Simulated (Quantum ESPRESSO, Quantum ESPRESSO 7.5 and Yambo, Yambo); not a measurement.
# Excitons of AlP (F-43m): kernels and approximations

Aim: the absorption spectrum of AlP (F-43m) with electron-hole interaction, and what each part of the kernel does.

Calculated with Quantum ESPRESSO 7.5 and Yambo 5.3.0; PBE and many-body steps on it, plane waves.

## 1. The structure

The structure is cubic, space group F-43m (No. 216). The conventional cell has a = 5.473 Å, b = 5.473 Å, c = 5.473 Å, α = 90.00°, β = 90.00°, γ = 90.00°. Nearest to Al lie 4 P at 2.37 Å. P has 4 Al at 2.37 Å nearest. Farther neighbours are not listed.

The cell and positions are those that the Materials Project relaxed with its own functionals (PBE, PBE+U or r2SCAN), kept fixed.

## 2. Empty states on the mesh, 8×8×8 mesh, 174 bands

This step: Quantum ESPRESSO 7.5; DFT, PBE, plane waves, norm-conserving pseudopotentials.

The sums over transitions need many empty states on a uniform mesh; this step solves for them.

Contents of pw.in:

```
&control
  calculation = 'nscf'
  prefix = 'x'
  outdir = 'o'
  pseudo_dir = 'pseudo'
/
&system
  ibrav = 0
  nat = 2
  ntyp = 2
  ecutwfc = 36.0
  nbnd = 174
  force_symmorphic = .true.
/
&electrons
  conv_thr = 1e-9
  electron_maxstep = 80
  diago_full_acc = .true.
  diago_thr_init = 5e-6
/
ATOMIC_SPECIES
  Al 26.982 Al.upf
  P 30.974 P.upf
CELL_PARAMETERS angstrom
  -0.0000000000 2.7364837130 2.7364837130
  2.7364837130 -0.0000000000 2.7364837130
  2.7364837130 2.7364837130 -0.0000000000
ATOMIC_POSITIONS crystal
  Al 0.0000000000 0.0000000000 0.0000000000
  P 0.7500000000 0.7500000000 0.7500000000
K_POINTS automatic
  8 8 8 0 0 0
```

The run is started by

```
> OMP_NUM_THREADS=1 mpirun -n 4 pw.x -nk 4 -in pw.in > pw.out
```

The program printed:

```text
Program PWSCF v.7.5 starts

     This program is part of the open-source Quantum ESPRESSO suite
     for quantum simulation of materials; please cite
         "P. Giannozzi et al., J. Phys.:Condens. Matter 21 395502 (2009);
         "P. Giannozzi et al., J. Phys.:Condens. Matter 29 465901 (2017);
         "P. Giannozzi et al., J. Chem. Phys. 152 154105 (2020);
     in publications or presentations arising from this work. More details at

     Atomic positions and unit cell read from directory:
     o/x.save/

     Message from routine setup:
[...]
80.9918  81.1842  81.1842  81.2364  83.0287  83.0287  84.0674  84.8649
     [... 10 further rows ...]
   137.5777 138.5307 138.8053 138.8053 141.6791 141.6791 141.7287 143.3707
   143.3707 143.7761 144.1439 144.9480 144.9480 146.0154

          k = 0.2652 0.2652-0.2652 (  1008 PWs)   bands (ev):

     [... further k-points ...]

     highest occupied, lowest unoccupied level (ev):     4.9687    6.5562

     XML data file, pseudopotentials, collected wavefunctions

=------------------------------------------------------------------------------=
   JOB DONE.
=------------------------------------------------------------------------------=
```

Run time: 14 s. Hardware: 4 MPI ranks of Intel Xeon Platinum 8559C (Emerald Rapids), shared host; peak memory 0.28 GiB.

This step gave:

```
gap                                                           : 1.588 eV
k of the valence top                                          : 0, 0, 0
k of the conduction bottom                                    : 0, -0.5, -0.5
least direct gap                                              : 3.223 eV
k points computed                                             : 29
lowest point of the top converged band, above the valence top : 136.7876 eV
```

On this mesh the gap is 1.588 eV.

The density comes from a self-consistent run that is not shown.

## 3. Conversion and set-up

This step: Yambo 5.3.0; conversion and set-up on PBE, plane waves, norm-conserving pseudopotentials.

The states are converted to the many-body program's format and the q mesh is built.

The run is started by

```
> (cd o/x.save; p2y > p2y.log; mv SAVE ../..); yambo > setup.log
```

The program printed:

```text
 Yambo, version 5.3.0

 [02] CORE Variables Setup
 =========================

  [02.01] Unit cells
  ==================

  Cell kind             :  FCC
  Atoms in the cell     :  Al  P
  number of Al atoms    :  1
  number of P  atoms    :  1

  List of atomic masses
  Mass of Al    :  26.98200
  Mass of P     :  30.97400

  List of atomic coordinates    : [cc]
  Al1       :  0.000000  0.000000  0.000000  order 1
  P1       :  7.756807  7.756807  7.756807  order 2

  Alat factors          :  5.171205  5.171205  5.171205 [a.u.]
  Direct lattice volume :  276.5701 [a.u.]
[...]
Q [ 1]         [rlu]:  0.000000  0.000000  0.000000
 Q [ 2]         [rlu]: -0.90702E-17 -0.90702E-17  0.12500
 Q [ 3]         [rlu]: -0.18140E-16 -0.18140E-16  0.25000
[...]
Q [ 8]         [rlu]:  0.47031E-17  0.12500      0.37500
 Q [ 9]         [rlu]: -0.13333E-16  0.12500      0.50000
 Q [10]         [rlu]: -0.94062E-17  0.12500     -0.37500
     [... 17 further rows ...]
 Q [28]         [rlu]:  0.125000 -0.500000 -0.375000
 Q [29]         [rlu]:  0.250000 -0.500000 -0.250000

  [03.01] X indexes
  =================

   [03.01.01] Sigma indexes
   ========================

 [06] Game Over & Game summary
```

## 4. Screening and self-energy, 8×8×8 mesh, 174 bands, screening to 210.9 eV

G0W0 replaces the xc potential by the self-energy, built once from these orbitals. Only a window of levels is corrected, while the sums run over the empty bands that the input names.

This step: G0W0 on PBE, plane waves, norm-conserving pseudopotentials.

Contents of gw1.in:

```
HF_and_locXC
gw0
dyson
ppa
em1d
rim_cut
RandQpts= 1000000
RandGvec= 1 RL
EXXRLvcs= 36 Ry
VXCRLvcs= 144 Ry
Chimod= "HARTREE"
% BndsRnXp
 1 | 174 |
%
NGsBlkXp= 15.5 Ry
% LongDrXp
 1 | 1 | 1 |
%
% GbndRnge
 1 | 174 |
%
DysSolver= "n"
ExtendOut
PPAPntXp= 27.21138 eV
% QPkrange
 1 | 1 | 3 | 6 |
 21 | 21 | 3 | 6 |
%
```

The run is started by

```
> OMP_NUM_THREADS=1 mpirun -n 4 yambo -F gw1.in -J gw1 -C gw1 > gw1.log
```

The program printed:

```text
 Yambo, version 5.3.0

 [02] CORE Variables Setup
 =========================

  [... cell, symmetries and grids as in the set-up ...]

  [02.05] Energies & Occupations
  ==============================

  [X] === General ===
  [X] Electronic Temperature                        :  0.000000  0.000000 [eV K]
  [X] Bosonic    Temperature                        :  0.000000  0.000000 [eV K]
  [X] Finite Temperature mode                       : no
  [X] El. density                                   :  0.19520E+24 [cm-3]
[...]
QP @ state[ 1 ] b range                          :   3   6
   QP @ state[ 2 ] K range                          :  21  21
   QP @ state[ 2 ] b range                          :   3   6
   GF energies kind                                 : Perdew, Burke & Ernzerhof(X)+Perdew, Burke & Ernzerhof(C)
   GF WF`s kind                                     : Perdew, Burke & Ernzerhof(X)+Perdew, Burke & Ernzerhof(C)
   Xs energies kind                                 : Perdew, Burke & Ernzerhof(X)+Perdew, Burke & Ernzerhof(C)
   Xs WF`s kind                                     : Perdew, Burke & Ernzerhof(X)+Perdew, Burke & Ernzerhof(C)

 [11] Game Over & Game summary
```

Numbers from this step:

```
G0W0 gap on the points computed              : 2.434 eV
starting gap on the mesh                     : 1.588 eV
k of the valence top                         : 0, 0, 0
k of the conduction bottom                   : 0, -0.5, -0.5
least direct G0W0 gap on the computed points : 4.143 eV
```

The gap on the mesh goes from 1.59 eV to 2.43 eV, a correction of +0.85 eV.

The gap opens by 0.846 eV; the next steps shift the empty bands rigidly by 0.920 eV, the correction at the start's least direct gap.

## 5. Excitons

Light makes an electron and a hole together. The Bethe-Salpeter equation adds their screened attraction and their exchange, in a window of bands around the gap.

This step: Bethe-Salpeter equation on PBE with a scissors shift, plane waves, norm-conserving pseudopotentials.

Contents of bse3.in:

```
optics
bss
bse
em1s
dipoles
rim_cut
RandQpts= 1000000
RandGvec= 1 RL
Chimod= "HARTREE"
BSKmod= "SEX"
BSEmod= "resonant"
BSSmod= "d"
BSENGexx= 30 Ry
BSENGBlk= 6 Ry
% BSEQptR
 1 | 1 |
%
% BSEBands
 2 | 8 |
%
% BEnRange
 0 | 9 | eV
%
% BDmRange
 0.1 | 0.1 | eV
%
BEnSteps= 181
% BLongDir
 1 | 0 | 0 |
%
% BndsRnXs
 1 | 83 |
%
NGsBlkXs= 6 Ry
% LongDrXs
 1 | 1 | 1 |
%
% KfnQP_E
 0.92 | 1.0 | 1.0 |
%
WRbsWF
```

The run is started by

```
> OMP_NUM_THREADS=1 mpirun -n 4 yambo -F bse3.in -J bse3 -C bse3 > bse3.log
```

The program printed:

```text
 Yambo, version 5.3.0

 [02] CORE Variables Setup
 =========================

  [... cell, symmetries and grids as in the set-up ...]

  [02.05] Energies & Occupations
  ==============================

  [X] === General ===
  [X] Electronic Temperature                        :  0.000000  0.000000 [eV K]
  [X] Bosonic    Temperature                        :  0.000000  0.000000 [eV K]
  [X] Finite Temperature mode                       : no
  [X] El. density                                   :  0.19520E+24 [cm-3]
  [X] Fermi Level                                   :  4.968675 [eV]

  [X] === Gaps and Widths ===
  [X] Conduction Band Min                           :  1.587504 [eV]
  [X] Valence Band Max                              :  0.000000 [eV]
  [X] Filled Bands                                  :   4
  [X] Empty Bands                                   :    5  174
  [X] Direct Gap                                    :  3.223039 [eV]
  [X] Direct Gap localized at k                     :  1
  [X] Indirect Gap                                  :  1.587504 [eV]
  [X] Indirect Gap between kpts                     :   1  21
  [X] Last valence band width                       :  2.793078 [eV]
  [X] 1st conduction band width                     :  2.732310 [eV]

 [03] Transferred momenta grid and indexing
 ==========================================

 [BZ sampling] Q-grid is User defined and/or read from the database

 IBZ Q-points                                      :  29
 BZ  Q-points                                      :   512

 K/Q-points units:
 rlu = crystal or reduced units; cc = cartesian coordinates; iku = interal k-units

 Q [ 1]         [rlu]:  0.000000  0.000000  0.000000
 Q [ 2]         [rlu]: -0.90702E-17 -0.90702E-17  0.12500
 Q [ 3]         [rlu]: -0.18140E-16 -0.18140E-16  0.25000
 Q [ 4]         [rlu]: -0.84206E-17 -0.84206E-17  0.37500
 Q [ 5]         [rlu]:  0.36281E-16  0.36281E-16 -0.50000
 Q [ 6]         [rlu]:  0.10371E-16  0.12500      0.12500
 Q [ 7]         [rlu]:  0.11317E-16  0.12500      0.25000
 Q [ 8]         [rlu]:  0.47031E-17  0.12500      0.37500
 Q [ 9]         [rlu]: -0.13333E-16  0.12500      0.50000
 Q [10]         [rlu]: -0.94062E-17  0.12500     -0.37500
     [... 17 further rows ...]
 Q [28]         [rlu]:  0.125000 -0.500000 -0.375000
 Q [29]         [rlu]:  0.250000 -0.500000 -0.250000

  [03.01] X + BSE indexes
  =======================

   [03.01.01] Sigma indexes
   ========================

 [04] Coloumb potential Random Integration (RIM)
 ===============================================

  [04.01] RIM initialization
  ==========================

  * Diagonal components only detected *

  8 x (sBL volume)        :  0.014014 [a.u.]
  sBZ random points       :  1000000
  Points outside the sBZ  :   7996195
  RL volume               :  0.896880 [a.u.]
  Integrated volume       :  0.897307 [a.u.]

  [04.02] RIM integrals
  =====================

  Gamma point sphere radius             :  0.043732 [a.u.]
  Points outside the sphere             :   799659
  [Int_sBZ(q=0) 1/q^2]*(Vol_sBZ)^(-1/3) =:  7.764404
                                 should be <:  7.795600

  Summary of Coulomb integrals for non-metallic bands |Q|[au] RIM/Bare

  Q [1] 0.100000E-4 0.995998 * Q [2] 0.131531 1.065683
  Q [6] 0.151879 1.065194 * Q [12] 0.214790 1.026119
  Q [7] 0.251863 1.019967 * Q [3] 0.263062 1.017314
  Q [13] 0.303758 1.014132 * Q [11] 0.331013 1.010838
  Q [22] 0.339612 1.011005 * Q [8] 0.372026 1.009135
  Q [14] 0.394594 1.008371 * Q [4] 0.394594 1.008039
[...]
Q [27] 0.547608 1.004266 * Q [24] 0.568280 1.003931
  Q [26] 0.583303 1.004074 * Q [21] 0.607517 1.003436
  Q [28] 0.626214 1.003270 * Q [20] 0.644369 1.003190
  Q [29] 0.679224 1.002849

 [WARNING] [Xs] User bands 1-83 break level degeneracy

 [05] External/Internal QP corrections
 =====================================

 [QP_apply] Action to be applied: USER defined scissor

  [05.01]  QP corrections report
  ==============================

  [K+QP] === General ===
[...]
[K+QP] Fermi Level                                :  0.000000 [eV]

  [K+QP] === Gaps and Widths ===
  [K+QP] Conduction Band Min                        :  2.507504 [eV]
  [K+QP] Valence Band Max                           :  0.000000 [eV]
  [K+QP] Filled Bands                               :   4
  [K+QP] Empty Bands                                :    5  174
  [K+QP] Direct Gap                                 :  4.143039 [eV]
  [K+QP] Direct Gap localized at k                  :  1
  [K+QP] Indirect Gap                               :  2.507504 [eV]
  [K+QP] Indirect Gap between kpts                  :   1  21
  [K+QP] Last valence band width                    :  2.793078 [eV]
  [K+QP] 1st conduction band width                  :  2.732310 [eV]

  [coarse-grid] Minimum Bare Gap        [ev]:  1.587504
  [coarse-grid] Minimum Gap Correction  [ev]:  0.920000

  Eqp @ K [ 1]
   -11.469     -0.79734E-11 -0.43186E-11   0.0000       4.1430       5.4680       5.4680       5.4680
  Eqp @ K [ 2]
  -11.29786  -1.22288  -0.14739  -0.14739   4.57738   5.74883   5.74883   5.97533
  Eqp @ K [ 3]
  -10.81724  -3.16364  -0.44034  -0.44034   4.21066   6.05462   6.05462   7.79767
  Eqp @ K [ 4]
  -10.17248  -4.79408  -0.67497  -0.67497   3.83659   5.87216   5.87216   9.05267
  Eqp @ K [ 5]
  -9.808148 -5.499206 -0.760150 -0.760150  3.701610  5.732178  5.732178  9.170214
  Eqp @ K [ 6]
  -11.24054  -1.11582  -0.46861  -0.46861   4.85780   5.24614   6.24824   6.24824
  Eqp @ K [ 7]
  -10.86075  -2.61143  -0.83461  -0.76743   4.63402   5.65699   6.68963   6.83608
  Eqp @ K [ 8]
  -10.25464  -4.26031  -1.20835  -1.04285   4.40722   5.79312   6.74148   7.34586
  Eqp @ K [ 9]
  -9.741133 -5.290801 -1.576387 -1.026223  4.309052  5.604120  6.379320  8.979783

 [06] Dipoles
 ============

  [06.01] Setup: observables and procedures
  =========================================

  [WARNING] [r,Vnl^pseudo] included in position and velocity dipoles.

  [WARNING] In case H contains other non local terms, these are neglected

 [07] Static Dielectric Matrix
 =============================

 [WR./bse3//ndb.em1s]------------------------------------------------------------
  Brillouin Zone Q/K grids (IBZ/BZ)                :    29   512    29   512
  RL vectors                                       :  1411 [WF]
  Coulomb cutoff potential                         : none
  Electronic Temperature                           :  0.000000 [K]
  Bosonic    Temperature                           :  0.000000 [K]
  Static diel. fun.  energies                      : Perdew, Burke & Ernzerhof(X)+Perdew, Burke & Ernzerhof(C)
  wavefunctions                                    : Perdew, Burke & Ernzerhof(X)+Perdew, Burke & Ernzerhof(C)
  Global Gauge                                     : length
  X matrix size                                    :   89
  X band range                                     :    1   83
  X e/h energy range                               : -1.000000 -1.000000 [eV]
  X Time ordering                                  : T
  X Hxc Kernel                                     : HARTREE
  X Drude frequency                                :  0.000000  0.000000
  X poles                                          :  100.0000 [o/o]
  RL vectors in the sum                            :  1411
  [r,Vnl] included                                 : yes
  Field direction                                  :  0.577350E-5  0.577350E-5  0.577350E-5
  BZ energy Double Grid                            : no
  BZ energy DbGd points                            : 0
  BZ Q point size factor                           : -1.000000
  X Optical Averaged directions                    : none

 [08] Bethe Salpeter Equation driver
 ===================================

  [08.01] Bethe Salpeter Equation @q1
  ===================================

   [08.01.01] Transition pre-analysis @q1
   ======================================

   [08.01.02] Transition Groups build-up @q1
   =========================================

   [BSK] Transition groups (total):   58
   [BSK] Size (resonant):   6144
   [BSK]         (total):   6144
   [BSK] N. of matrices :  1

   [08.01.03] Loading Dipoles @q1
   ==============================

   [08.01.04] Independent Particles properties @q1
   ===============================================

   ==========================================================

   [BSE] Exchange components :   821
   [BSE] Correlation components :    89   459

    [08.01.05.01] Screened interaction header I/O
    =============================================

    [08.01.05.02] Main kernel loop
    ==============================

    [08.01.05.03] Wave-Function Phases
    ==================================

    [BSE] WF phases found       :  74.97947 [o/o]

   [08.01.06] BSE solver(s) @q1
   ============================

   [08.01.07] Diago Solver @q1
   ===========================

 [11] Game Over & Game summary
```

Numbers from this step:

* transitions in the window: 6144
* direct gap of the transition levels: 4.143 eV
* lowest state: 3.970 eV
* first strong exciton (over a fiftieth of the strongest listed): 3.970 eV
* binding of the lowest state below the direct gap: 0.1726 eV
* Coulomb term of one mesh cell: 0.1909 eV

The binding is 0.90 times the screened Coulomb term of one mesh cell (0.19 eV), so it is not shown settled.

The lowest state lies at 3.970 eV, 0.173 eV under the direct gap.

Lines within 3 meV are set at the lowest of them, and the highest group, which the list may cut short, is left out. Exciton lines, with heights relative to the strongest:

| position (eV) | lines merged | strength, relative |
| --- | --- | --- |
| 3.970 | 3 | 15 |
| 4.251 | 3 | 100 |
| 4.266 | 3 | 0.0 |
| 4.269 | 2 | 0.0 |

The ε₂ has structure finer than the step of the table below, so its rows give means over 0.25 eV, whole bins alone (the curve runs from 0 to 9 eV). Peaks (eV: height): BSE 4.250: 35.3, 4.900: 39.0, 6.300: 13.0; no electron-hole interaction 5.300: 43.7, 6.450: 20.5.

Field along x; broadening 0.1 eV; transition window only. Limits: finite bands, cutoff and mesh; exciton not shown settled in the k mesh. ε₂ against photon energy; means over each step:

```
photon energy (eV)     BSE  no electron-hole interaction
              0.25  0.0800                        0.0617
              0.50  0.0895                        0.0679
              0.75   0.101                        0.0752
              1.00   0.114                        0.0838
              1.25   0.131                        0.0940
              1.50   0.152                         0.106
              1.75   0.179                         0.121
              2.00   0.214                         0.140
              2.25   0.260                         0.163
              2.50   0.325                         0.194
              2.75   0.420                         0.234
              3.00   0.569                         0.291
              3.25   0.828                         0.375
              3.50    1.36                         0.508
              3.75    3.10                         0.763
              4.00    9.63                          1.55
              4.25    29.0                          3.39
              4.50    27.2                          10.2
              4.75    28.9                          13.5
              5.00    30.3                          16.9
              5.25    11.7                          35.9
              5.50    6.80                          24.9
              5.75    6.23                          11.1
              6.00    8.95                          9.56
              6.25    11.8                          12.6
              6.50    8.86                          18.9
              6.75    7.10                          13.9
              7.00    5.45                          12.1
              7.25    5.16                          9.34
              7.50    3.91                          7.76
              7.75    3.50                          5.50
              8.00    2.81                          4.58
              8.25    2.51                          3.52
              8.50    1.98                          2.42
              8.75    1.81                          1.84
```

(Part 1 of 4 ends here.)

[Paths, hosts, dates, memory and timing lines, banners, echoed tables and standing remarks are left out of the program output.]

[Logs are printed without paths, hosts, clocks, repeated set-up lines and the standing remarks that a program may print on its own settings, such as how far it seeks lower states.]

[Runs of the session that timed out or met a known fault of the program may be left out.]

[Hosts, paths, dates, database ids (printed as entryN), source tags and the programs' standing remarks are cut or masked in the printed files.]
